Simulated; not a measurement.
**Deformation potentials of ZrO2 (P2_1/c) by GW**

Aim: how the gap of ZrO2 (P2_1/c) follows strain, by a semilocal functional, a hybrid and G0W0.

Calculated with an electronic-structure code; a semilocal functional, HSE06 and G0W0, plane waves, PAW.

Report form: the programs' logs are mostly left out.

### Step 1. Set-up

The structure is monoclinic, space group P2_1/c (No. 14). The conventional cell has a = 5.149 Å, b = 5.202 Å, c = 5.323 Å, α = 90.00°, β = 99.16°, γ = 90.00°. Zr has 7 O at 2.05 to 2.26 Å nearest. O has 4 Zr at 2.15 to 2.26 Å nearest. Nearest to O lie 3 Zr at 2.05 to 2.17 Å. Farther neighbours and most contacts between anions are not listed.

The cell is from the Crystallography Open Database; the positions were relaxed with PBE.

### Step 2. Unstrained: PBE

This step: DFT, PBE, plane waves, PAW; PAW set soft_1.

input.yaml

```yaml
crystal:
  lattice:
    - [5.1487, 0.0, 0.0]
    - [0.0, 5.2023, 0.0]
    - [-0.8477618041, 0.0, 5.2551587544]
  atoms:
    - { symbol: Zr, position: [0.2765588138, 0.0421757143, 0.2098110067] }
    - { symbol: Zr, position: [0.7234411862, 0.5421757143, 0.2901889933] }
    - { symbol: Zr, position: [0.7234411862, 0.9578242857, 0.7901889933] }
    - { symbol: Zr, position: [0.2765588138, 0.4578242857, 0.7098110067] }
    - { symbol: O, position: [0.4482688306, 0.7575680932, 0.4787062002] }
    - { symbol: O, position: [0.5517311694, 0.2575680932, 0.0212937998] }
    - { symbol: O, position: [0.5517311694, 0.2424319068, 0.5212937998] }
    - { symbol: O, position: [0.4482688306, 0.7424319068, 0.9787062002] }
    - { symbol: O, position: [0.0700971526, 0.3352142425, 0.3422770667] }
    - { symbol: O, position: [0.9299028474, 0.8352142425, 0.1577229333] }
    - { symbol: O, position: [0.9299028474, 0.6647857575, 0.6577229333] }
    - { symbol: O, position: [0.0700971526, 0.1647857575, 0.8422770667] }
kpoints:
  mp_grid: { grid: [4, 4, 4] }
  band_path:
    path:
      - [0.0, 0.0, 0.0]
      - [0.0, 0.5, 0.0]
      - [0.0, 0.5, 0.5]
      - [0.0, 0.0, 0.5]
      - [-0.5, 0.0, 0.5]
      - [-0.5, 0.5, 0.5]
      - [-0.5, 0.5, 0.0]
      - [-0.5, 0.0, 0.0]
    npoints: 1
hamiltonian:
  xc: pbe
  pseudopotentials: { kind: paw, paw: { folder: soft_1 } }
scf:
  occupations: { method: fermi_dirac, width: 0.02 }
  n_extra_bands: 8
output:
  eigenvalues: true
```

Command:

```bash
$ dft run input.yaml --threads 4 --pin off --max-ram 138240MiB --backend cuda --events-out ev --progress --plain --runs-dir out --devices 1 --max-vram 26GiB
```

Elapsed: 4.9 s, on 1 × NVIDIA H100 80GB HBM3 (shared by 3 runs) with 4 threads of AMD EPYC 7R13 (Zen 3), shared host; peak memory 0.91 GiB; 4.1 s of CPU time.

Numbers from this step:

| Quantity | Value |
| --- | --- |
| gap | 3.666 eV |
| valence top at | Γ |
| conduction bottom at | Y_2 |
| least direct gap | 3.736 eV |

The gap is indirect, with the least direct gap 0.07 eV higher.

### Step 3. Unstrained: G0W0

Now the one-shot GW correction: screening in the RPA, then the self-energy of the levels asked for. This step takes PAW set soft_1 files.

This step: G0W0 on PBE, plane waves, PAW; PAW set soft_1.

Edit input.yaml of step 2 so:

```diff
@@ -19,14 +19,3 @@
 kpoints:
-  mp_grid: { grid: [4, 4, 4] }
-  band_path:
-    path:
-      - [0.0, 0.0, 0.0]
-      - [0.0, 0.5, 0.0]
-      - [0.0, 0.5, 0.5]
-      - [0.0, 0.0, 0.5]
-      - [-0.5, 0.0, 0.5]
-      - [-0.5, 0.5, 0.5]
-      - [-0.5, 0.5, 0.0]
-      - [-0.5, 0.0, 0.0]
-    npoints: 1
+  mp_grid: { grid: [2, 2, 2] }
 hamiltonian:
@@ -35,5 +24,8 @@
 scf:
-  occupations: { method: fermi_dirac, width: 0.02 }
-  n_extra_bands: 8
-output:
-  eigenvalues: true
+  occupations: { method: fixed }
+gw:
+  n_empty_bands: 529
+  ecut_chi: 140
+  qp_bands: [v4, c4]
+  qp_kpoints: band_edges
+  screening: { model: contour_deformation }
```

It took 15 s on 1 × NVIDIA H100 80GB HBM3 (shared by 3 runs) with 4 threads; peak memory 1.6 GiB.

Numbers from this step:

* bands summed: 577
* RPA ε∞ on this mesh (eigenvalues): 4.801, 5.223, 5.238
* plane waves in the screening matrix: 515
* q-points in the mesh: 8
* G0W0 gap on the mesh: 5.111 eV
* k of the valence top: 0, 0, 0
* k of the conduction bottom: -0.5, 0, 0
* starting gap on the mesh: 3.662 eV
* Z at the valence top: 0.7459
* Z at the conduction bottom: 0.8012
* least direct G0W0 gap on the computed points: 5.189 eV

The gap on the mesh goes from 3.66 eV to 5.11 eV, a correction of +1.45 eV. Between the two edge states, bare exchange in place of the xc potential would open the gap by 11.13 eV, and correlation takes back 9.68 eV.

### Step 4. Unstrained: HSE06

The screened hybrid is the usual rung above semilocal functionals: a quarter of exact exchange, cut off beyond a few ångström.

This step: DFT, HSE06, plane waves, PAW; PAW set soft_1.

Edit input.yaml of step 3 so:

```diff
@@ -19,5 +19,16 @@
 kpoints:
-  mp_grid: { grid: [2, 2, 2] }
+  mp_grid: { grid: [4, 4, 4] }
+  band_path:
+    path:
+      - [0.0, 0.0, 0.0]
+      - [0.0, 0.5, 0.0]
+      - [0.0, 0.5, 0.5]
+      - [0.0, 0.0, 0.5]
+      - [-0.5, 0.0, 0.5]
+      - [-0.5, 0.5, 0.5]
+      - [-0.5, 0.5, 0.0]
+      - [-0.5, 0.0, 0.0]
+    npoints: 1
 hamiltonian:
-  xc: pbe
+  xc: hse06
   pseudopotentials: { kind: paw, paw: { folder: soft_1 } }
@@ -25,7 +36,4 @@
   occupations: { method: fixed }
-gw:
-  n_empty_bands: 529
-  ecut_chi: 140
-  qp_bands: [v4, c4]
-  qp_kpoints: band_edges
-  screening: { model: contour_deformation }
+  n_extra_bands: 8
+output:
+  eigenvalues: true
```

The job ended after 43 s (1 × NVIDIA H100 80GB HBM3 (shared by 3 runs) with 4 threads; peak memory 1.8 GiB; 86 s of CPU time).

Numbers from this step:

- gap: 5.209 eV
- valence top at: Γ
- conduction bottom at: Y_2
- least direct gap: 5.282 eV
- exact-exchange fraction: 0.25

The gap stands +1.54 eV against PBE.

### Step 5. Hydrostatic -0.5 %: PBE

This step: DFT, PBE, plane waves, PAW; PAW set soft_1.

The cell differs from the one that the last finished run ended in (a 5.149 → 5.123 Å, b 5.202 → 5.176 Å, c 5.323 → 5.296 Å).

input.yaml, the sections that differ from step 4:

```yaml
crystal:
  lattice:
    - [5.1229565, 0.0, 0.0]
    - [0.0, 5.1762885, 0.0]
    - [-0.8435229951, 0.0, 5.2288829606]
  atoms:
    - { symbol: Zr, position: [0.2770923807, 0.0416074295, 0.2095667418] }
    - { symbol: Zr, position: [0.7229076193, 0.5416074295, 0.2904332582] }
    - { symbol: Zr, position: [0.7229076193, 0.9583925705, 0.7904332582] }
    - { symbol: Zr, position: [0.2770923807, 0.4583925705, 0.7095667418] }
    - { symbol: O, position: [0.4465127589, 0.7582591605, 0.4807537339] }
    - { symbol: O, position: [0.5534872411, 0.2582591605, 0.0192462661] }
    - { symbol: O, position: [0.5534872411, 0.2417408395, 0.5192462661] }
    - { symbol: O, position: [0.4465127589, 0.7417408395, 0.9807537339] }
    - { symbol: O, position: [0.0739975613, 0.3427478231, 0.3359242981] }
    - { symbol: O, position: [0.9260024387, 0.8427478231, 0.1640757019] }
    - { symbol: O, position: [0.9260024387, 0.6572521769, 0.6640757019] }
    - { symbol: O, position: [0.0739975613, 0.1572521769, 0.8359242981] }
hamiltonian:
  xc: pbe
  pseudopotentials: { kind: paw, paw: { folder: soft_1 } }
scf:
  occupations: { method: fermi_dirac, width: 0.02 }
  n_extra_bands: 8
# kpoints, output: as in step 4
```

It took 4.1 s on 1 × NVIDIA H100 80GB HBM3 (shared by 3 runs) with 4 threads; peak memory 0.91 GiB; 4.2 s of CPU time.

Numbers from this step:

| Item | Value |
| --- | --- |
| gap | 3.690 eV |
| valence top at | Γ |
| conduction bottom at | Y_2 |
| least direct gap | 3.761 eV |

The gap is indirect, with the least direct gap 0.07 eV higher.

### Step 6. Hydrostatic -0.5 %: G0W0

This step: G0W0 on PBE, plane waves, PAW; PAW set soft_1.

Edit input.yaml of step 5 so:

```diff
@@ -19,14 +19,3 @@
 kpoints:
-  mp_grid: { grid: [4, 4, 4] }
-  band_path:
-    path:
-      - [0.0, 0.0, 0.0]
-      - [0.0, 0.5, 0.0]
-      - [0.0, 0.5, 0.5]
-      - [0.0, 0.0, 0.5]
-      - [-0.5, 0.0, 0.5]
-      - [-0.5, 0.5, 0.5]
-      - [-0.5, 0.5, 0.0]
-      - [-0.5, 0.0, 0.0]
-    npoints: 1
+  mp_grid: { grid: [2, 2, 2] }
 hamiltonian:
@@ -35,5 +24,8 @@
 scf:
-  occupations: { method: fermi_dirac, width: 0.02 }
-  n_extra_bands: 8
-output:
-  eigenvalues: true
+  occupations: { method: fixed }
+gw:
+  n_empty_bands: 529
+  ecut_chi: 140
+  qp_bands: [v4, c4]
+  qp_kpoints: band_edges
+  screening: { model: contour_deformation }
```

Run time: 13 s. Hardware: 1 × NVIDIA H100 80GB HBM3 (shared by 3 runs) with 4 threads; peak memory 1.6 GiB.

This step gave:

| Item | Value |
| --- | --- |
| bands summed | 577 |
| RPA ε∞ on this mesh (eigenvalues) | 4.809, 5.253, 5.261 |
| plane waves in the screening matrix | 509 |
| G0W0 gap on the mesh | 5.141 eV |
| k of the valence top | 0, 0, 0 |
| k of the conduction bottom | -0.5, 0, 0 |
| starting gap on the mesh | 3.685 eV |
| least direct G0W0 gap on the computed points | 5.220 eV |

The gap on the mesh goes from 3.68 eV to 5.14 eV, a correction of +1.46 eV. Between the two edge states, bare exchange in place of the xc potential would open the gap by 11.13 eV, and correlation takes back 9.68 eV.

### Step 7. Hydrostatic -0.5 %: HSE06

This step: DFT, HSE06, plane waves, PAW; PAW set soft_1.

Edit input.yaml of step 6 so:

```diff
@@ -19,5 +19,16 @@
 kpoints:
-  mp_grid: { grid: [2, 2, 2] }
+  mp_grid: { grid: [4, 4, 4] }
+  band_path:
+    path:
+      - [0.0, 0.0, 0.0]
+      - [0.0, 0.5, 0.0]
+      - [0.0, 0.5, 0.5]
+      - [0.0, 0.0, 0.5]
+      - [-0.5, 0.0, 0.5]
+      - [-0.5, 0.5, 0.5]
+      - [-0.5, 0.5, 0.0]
+      - [-0.5, 0.0, 0.0]
+    npoints: 1
 hamiltonian:
-  xc: pbe
+  xc: hse06
   pseudopotentials: { kind: paw, paw: { folder: soft_1 } }
@@ -25,7 +36,4 @@
   occupations: { method: fixed }
-gw:
-  n_empty_bands: 529
-  ecut_chi: 140
-  qp_bands: [v4, c4]
-  qp_kpoints: band_edges
-  screening: { model: contour_deformation }
+  n_extra_bands: 8
+output:
+  eigenvalues: true
```

Elapsed: 33 s, on 1 × NVIDIA H100 80GB HBM3 (shared by 3 runs) with 4 threads; peak memory 1.8 GiB.

Numbers from this step:

```
gap                  : 5.238 eV
valence top at       : Γ
conduction bottom at : Y_2
least direct gap     : 5.311 eV
```

The gap stands +1.55 eV against PBE.

### Step 8. Hydrostatic +1.0 %: PBE

This step: DFT, PBE, plane waves, PAW; PAW set soft_1.

The cell differs from the one that the last finished run ended in (a 5.123 → 5.200 Å, b 5.176 → 5.254 Å, c 5.296 → 5.376 Å).

input.yaml, the sections that differ from step 7:

```yaml
crystal:
  lattice:
    - [5.200187, 0.0, 0.0]
    - [0.0, 5.254323, 0.0]
    - [-0.8562394221, 0.0, 5.3077103419]
  atoms:
    - { symbol: Zr, position: [0.2752000386, 0.0436579271, 0.2105413857] }
    - { symbol: Zr, position: [0.7247999614, 0.5436579271, 0.2894586143] }
    - { symbol: Zr, position: [0.7247999614, 0.9563420729, 0.7894586143] }
    - { symbol: Zr, position: [0.2752000386, 0.4563420729, 0.7105413857] }
    - { symbol: O, position: [0.4521378372, 0.756970589, 0.4744034561] }
    - { symbol: O, position: [0.5478621628, 0.256970589, 0.0255965439] }
    - { symbol: O, position: [0.5478621628, 0.243029411, 0.5255965439] }
    - { symbol: O, position: [0.4521378372, 0.743029411, 0.9744034561] }
    - { symbol: O, position: [0.0651806187, 0.3262644812, 0.3505555518] }
    - { symbol: O, position: [0.9348193813, 0.8262644812, 0.1494444482] }
    - { symbol: O, position: [0.9348193813, 0.6737355188, 0.6494444482] }
    - { symbol: O, position: [0.0651806187, 0.1737355188, 0.8505555518] }
hamiltonian:
  xc: pbe
  pseudopotentials: { kind: paw, paw: { folder: soft_1 } }
scf:
  occupations: { method: fermi_dirac, width: 0.02 }
  n_extra_bands: 8
# kpoints, output: as in step 7
```

Wall time 5.2 s (1 × NVIDIA H100 80GB HBM3 (shared by 3 runs) with 4 threads); peak memory 0.91 GiB.

Numbers from this step:

```
gap                  : 3.675 eV
valence top at       : Γ
conduction bottom at : Y_2
least direct gap     : 3.740 eV
```

The gap is indirect, with the least direct gap 0.07 eV higher.

### Step 9. Hydrostatic +1.0 %: G0W0

This step: G0W0 on PBE, plane waves, PAW; PAW set soft_1.

Edit input.yaml of step 8 so:

```diff
@@ -19,14 +19,3 @@
 kpoints:
-  mp_grid: { grid: [4, 4, 4] }
-  band_path:
-    path:
-      - [0.0, 0.0, 0.0]
-      - [0.0, 0.5, 0.0]
-      - [0.0, 0.5, 0.5]
-      - [0.0, 0.0, 0.5]
-      - [-0.5, 0.0, 0.5]
-      - [-0.5, 0.5, 0.5]
-      - [-0.5, 0.5, 0.0]
-      - [-0.5, 0.0, 0.0]
-    npoints: 1
+  mp_grid: { grid: [2, 2, 2] }
 hamiltonian:
@@ -35,5 +24,8 @@
 scf:
-  occupations: { method: fermi_dirac, width: 0.02 }
-  n_extra_bands: 8
-output:
-  eigenvalues: true
+  occupations: { method: fixed }
+gw:
+  n_empty_bands: 529
+  ecut_chi: 140
+  qp_bands: [v4, c4]
+  qp_kpoints: band_edges
+  screening: { model: contour_deformation }
```

Elapsed: 7.3 s, on 1 × NVIDIA H100 80GB HBM3 (shared by 3 runs) with 4 threads; peak memory 1.6 GiB.

Numbers from this step:

```yaml
bands_summed: 577
rpa_eps_infinity_on_this_mesh_eigenvalues: 4.795, 5.171, 5.217
plane_waves_in_the_screening_matrix: 543
g0w0_gap_on_the_mesh: 5.114 eV
k_of_the_valence_top: 0, 0, 0
k_of_the_conduction_bottom: -0.5, 0, 0
starting_gap_on_the_mesh: 3.671 eV
least_direct_g0w0_gap_on_the_computed_points: 5.187 eV
```

The gap on the mesh goes from 3.67 eV to 5.11 eV, a correction of +1.44 eV. Between the two edge states, bare exchange in place of the xc potential would open the gap by 11.13 eV, and correlation takes back 9.69 eV.

### Step 10. Hydrostatic +1.0 %: HSE06

This step: DFT, HSE06, plane waves, PAW; PAW set soft_1.

Edit input.yaml of step 9 so:

```diff
@@ -19,5 +19,16 @@
 kpoints:
-  mp_grid: { grid: [2, 2, 2] }
+  mp_grid: { grid: [4, 4, 4] }
+  band_path:
+    path:
+      - [0.0, 0.0, 0.0]
+      - [0.0, 0.5, 0.0]
+      - [0.0, 0.5, 0.5]
+      - [0.0, 0.0, 0.5]
+      - [-0.5, 0.0, 0.5]
+      - [-0.5, 0.5, 0.5]
+      - [-0.5, 0.5, 0.0]
+      - [-0.5, 0.0, 0.0]
+    npoints: 1
 hamiltonian:
-  xc: pbe
+  xc: hse06
   pseudopotentials: { kind: paw, paw: { folder: soft_1 } }
@@ -25,7 +36,4 @@
   occupations: { method: fixed }
-gw:
-  n_empty_bands: 529
-  ecut_chi: 140
-  qp_bands: [v4, c4]
-  qp_kpoints: band_edges
-  screening: { model: contour_deformation }
+  n_extra_bands: 8
+output:
+  eigenvalues: true
```

It took 35 s on 1 × NVIDIA H100 80GB HBM3 (shared by 3 runs) with 4 threads; peak memory 1.8 GiB; 77 s of CPU time.

This step gave:

```yaml
gap: 5.216 eV
valence_top_at: Γ
conduction_bottom_at: Y_2
least_direct_gap: 5.286 eV
```

The gap stands +1.54 eV against PBE.

### Step 11. Uniaxial along z +1.0 %: PBE

This step: DFT, PBE, plane waves, PAW; PAW set soft_1.

The cell differs from the one that the last finished run ended in (a 5.200 → 5.149 Å, b 5.254 → 5.202 Å; other edges change by under 0.2 %).

input.yaml, the sections that differ from step 10:

```yaml
crystal:
  lattice:
    - [5.1487, 0.0, 0.0]
    - [0.0, 5.2023, 0.0]
    - [-0.8477618041, 0.0, 5.3077103419]
  atoms:
    - { symbol: Zr, position: [0.2761602557, 0.0428465011, 0.2104546062] }
    - { symbol: Zr, position: [0.7238397443, 0.5428465011, 0.2895453938] }
    - { symbol: Zr, position: [0.7238397443, 0.9571534989, 0.7895453938] }
    - { symbol: Zr, position: [0.2761602557, 0.4571534989, 0.7104546062] }
    - { symbol: O, position: [0.4494779164, 0.7568769671, 0.4758279389] }
    - { symbol: O, position: [0.5505220836, 0.2568769671, 0.0241720611] }
    - { symbol: O, position: [0.5505220836, 0.2431230329, 0.5241720611] }
    - { symbol: O, position: [0.4494779164, 0.7431230329, 0.9758279389] }
    - { symbol: O, position: [0.06576319, 0.3263018948, 0.3504441348] }
    - { symbol: O, position: [0.93423681, 0.8263018948, 0.1495558652] }
    - { symbol: O, position: [0.93423681, 0.6736981052, 0.6495558652] }
    - { symbol: O, position: [0.06576319, 0.1736981052, 0.8504441348] }
hamiltonian:
  xc: pbe
  pseudopotentials: { kind: paw, paw: { folder: soft_1 } }
scf:
  occupations: { method: fermi_dirac, width: 0.02 }
  n_extra_bands: 8
# kpoints, output: as in step 10
```

It took 8.5 s on 1 × NVIDIA H100 80GB HBM3 (shared by 3 runs) with 4 threads; peak memory 0.9 GiB; 3.9 s of CPU time.

Numbers from this step:

- gap: 3.700 eV
- valence top at: Γ
- conduction bottom at: Y_2
- least direct gap: 3.761 eV

The gap is indirect, with the least direct gap 0.06 eV higher.

### Step 12. Uniaxial along z +1.0 %: G0W0

This step: G0W0 on PBE, plane waves, PAW; PAW set soft_1.

input.yaml, the sections that differ from step 11:

```yaml
kpoints:
  mp_grid: { grid: [2, 2, 2] }
scf:
  occupations: { method: fixed }
gw:
  n_empty_bands: 529
  ecut_chi: 140
  qp_bands: [v4, c4]
  qp_kpoints: band_edges
  screening: { model: contour_deformation }
# crystal, hamiltonian: as in step 11
# output: removed
```

The job ended after 14 s (1 × NVIDIA H100 80GB HBM3 (shared by 3 runs) with 4 threads; peak memory 1.6 GiB).

Numbers from this step:

```
bands summed                                 : 577
RPA ε∞ on this mesh (eigenvalues)            : 4.817, 5.173, 5.199
plane waves in the screening matrix          : 525
G0W0 gap on the mesh                         : 5.148 eV
k of the valence top                         : 0, 0, 0
k of the conduction bottom                   : -0.5, 0, 0
starting gap on the mesh                     : 3.696 eV
least direct G0W0 gap on the computed points : 5.216 eV
```

The gap on the mesh goes from 3.70 eV to 5.15 eV, a correction of +1.45 eV. Between the two edge states, bare exchange in place of the xc potential would open the gap by 11.13 eV, and correlation takes back 9.68 eV.

### Step 13. Uniaxial along z +1.0 %: HSE06

This step: DFT, HSE06, plane waves, PAW; PAW set soft_1.

Edit input.yaml of step 12 so:

```diff
@@ -19,5 +19,16 @@
 kpoints:
-  mp_grid: { grid: [2, 2, 2] }
+  mp_grid: { grid: [4, 4, 4] }
+  band_path:
+    path:
+      - [0.0, 0.0, 0.0]
+      - [0.0, 0.5, 0.0]
+      - [0.0, 0.5, 0.5]
+      - [0.0, 0.0, 0.5]
+      - [-0.5, 0.0, 0.5]
+      - [-0.5, 0.5, 0.5]
+      - [-0.5, 0.5, 0.0]
+      - [-0.5, 0.0, 0.0]
+    npoints: 1
 hamiltonian:
-  xc: pbe
+  xc: hse06
   pseudopotentials: { kind: paw, paw: { folder: soft_1 } }
@@ -25,7 +36,8 @@
   occupations: { method: fixed }
-gw:
-  n_empty_bands: 529
-  ecut_chi: 140
-  qp_bands: [v4, c4]
-  qp_kpoints: band_edges
-  screening: { model: contour_deformation }
+  n_extra_bands: 8
+output:
+  eigenvalues: true
+  write_density: true
+  write_potential: true
+  elf: true
+  volumetric_format: npy
```

The job ended after 47 s (1 × NVIDIA H100 80GB HBM3 (shared by 3 runs) with 4 threads; peak memory 1.8 GiB).

Numbers from this step:

```yaml
gap: 5.243 eV
valence_top_at: Γ
conduction_bottom_at: Y_2
least_direct_gap: 5.309 eV
```

The gap stands +1.54 eV against PBE.

[end of part 1 of 2]

[Paths, hosts, dates, memory and timing lines, banners, echoed tables and standing remarks are left out of the program output.]

[Logs are printed without paths, hosts, clocks, repeated set-up lines and the standing remarks that a program may print on its own settings, such as how far it seeks lower states.]

[Runs of the session that timed out or met a known fault of the program may be left out.]

[Cells called generated may have been cut or substituted from an entry of the Crystallography Open Database or the Materials Project.]

[Hosts, paths, dates, database ids (printed as entryN), source tags and the programs' standing remarks are cut or masked in the printed files.]
